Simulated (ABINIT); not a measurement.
Two runs on Au2S (Pn-3m).

```xyz
6
Lattice="5.2740 0.0000 0.0000 0.0000 5.2740 0.0000 0.0000 0.0000 5.2740" Properties=species:S:1:pos:R:3 pbc="T T T"
S     0.0000    0.0000    0.0000
S     2.6370    2.6370    2.6370
Au    1.3185    1.3185    3.9555
Au    3.9555    1.3185    1.3185
Au    1.3185    3.9555    1.3185
Au    3.9555    3.9555    3.9555
```

The cell and positions are those that the Materials Project relaxed with its own functionals (PBE, PBE+U or r2SCAN), kept fixed. Spin-orbit coupling is left out unless a run names it.

The first (ABINIT, G0W0 on LDA, norm-conserving files, 2×2×2 mesh, 222 bands, screening to 130.6 eV, Godby-Needs plasmon pole) moved the gap on the mesh from 1.99 eV to 2.51 eV.

What gap does the second give (ABINIT, evGW0 on LDA, norm-conserving files, 2×2×2 mesh, 222 bands, screening to 130.6 eV, Godby-Needs plasmon pole, carried to self-consistency)?

2.58 eV, that is +0.07 eV from the first. Updating the levels in G widens the gap a little.

The 2×2×2 mesh is coarse for this cell, which bears on the long-range parts of exchange and screening.

A d shell, filled or nearly so, lies near the gap. One-shot GW converges very slowly in bands there, not always from below, and on a semilocal start the gap tends to come out low; starts rich in exact exchange can overshoot instead.

Measured cost of this study's runs, whether or not they are used above (ABINIT, LDA, Au2S, 6 atoms, cutoff 28 Ha), on shared hosts:

| run | k-mesh | bands | screening cutoff | frequencies | hardware | runs | wall time |
| --- | --- | --- | --- | --- | --- | --- | --- |
| SCF | 4×4×4 | – | – | – | 8 MPI ranks of Intel Xeon Platinum 8488C (Sapphire Rapids) | 1 | 29 s |
| states at fixed density | 2×2×2 | 244 | – | – | 4 MPI ranks × 2 threads of Intel Xeon Platinum 8488C (Sapphire Rapids) | 1 | 61 s |
| screening | 2×2×2 | 222 | 4.8 Ha | plasmon pole | 8 MPI ranks of Intel Xeon Platinum 8488C (Sapphire Rapids) | 1 | 47 s |
| G0W0 self-energy | 2×2×2 | 222 | 4.8 Ha | plasmon pole | 8 MPI ranks of Intel Xeon Platinum 8488C (Sapphire Rapids) | 1 | 7.1 s |
| evGW0 self-energy, one cycle | 2×2×2 | 222 | 4.8 Ha | plasmon pole | 8 MPI ranks of Intel Xeon Platinum 8488C (Sapphire Rapids) | 3 | 3.2 to 3.3 min each |

Each time is that of one step. Some steps read the files of earlier runs, which need not all be listed here.

[Paths, hosts, dates, memory and timing lines, banners, echoed tables and standing remarks are left out of the program output.]

[Logs are printed without paths, hosts, clocks, repeated set-up lines and the standing remarks that a program may print on its own settings, such as how far it seeks lower states.]

[Runs of the session that timed out or met a known fault of the program may be left out.]

[Hosts, paths, dates, database ids (printed as entryN), source tags and the programs' standing remarks are cut or masked in the printed files.]

[G0W0 gaps are taken among the corrected bands and points alone; a level outside them can change the order at an edge.]

[Where the unnamed code stands beside ABINIT at settings called matched, ABINIT's density can come from a denser mesh and the files from another edition; pairs whose starting gaps differed by over 0.03 eV were left out, so agreement reads better than it is.]
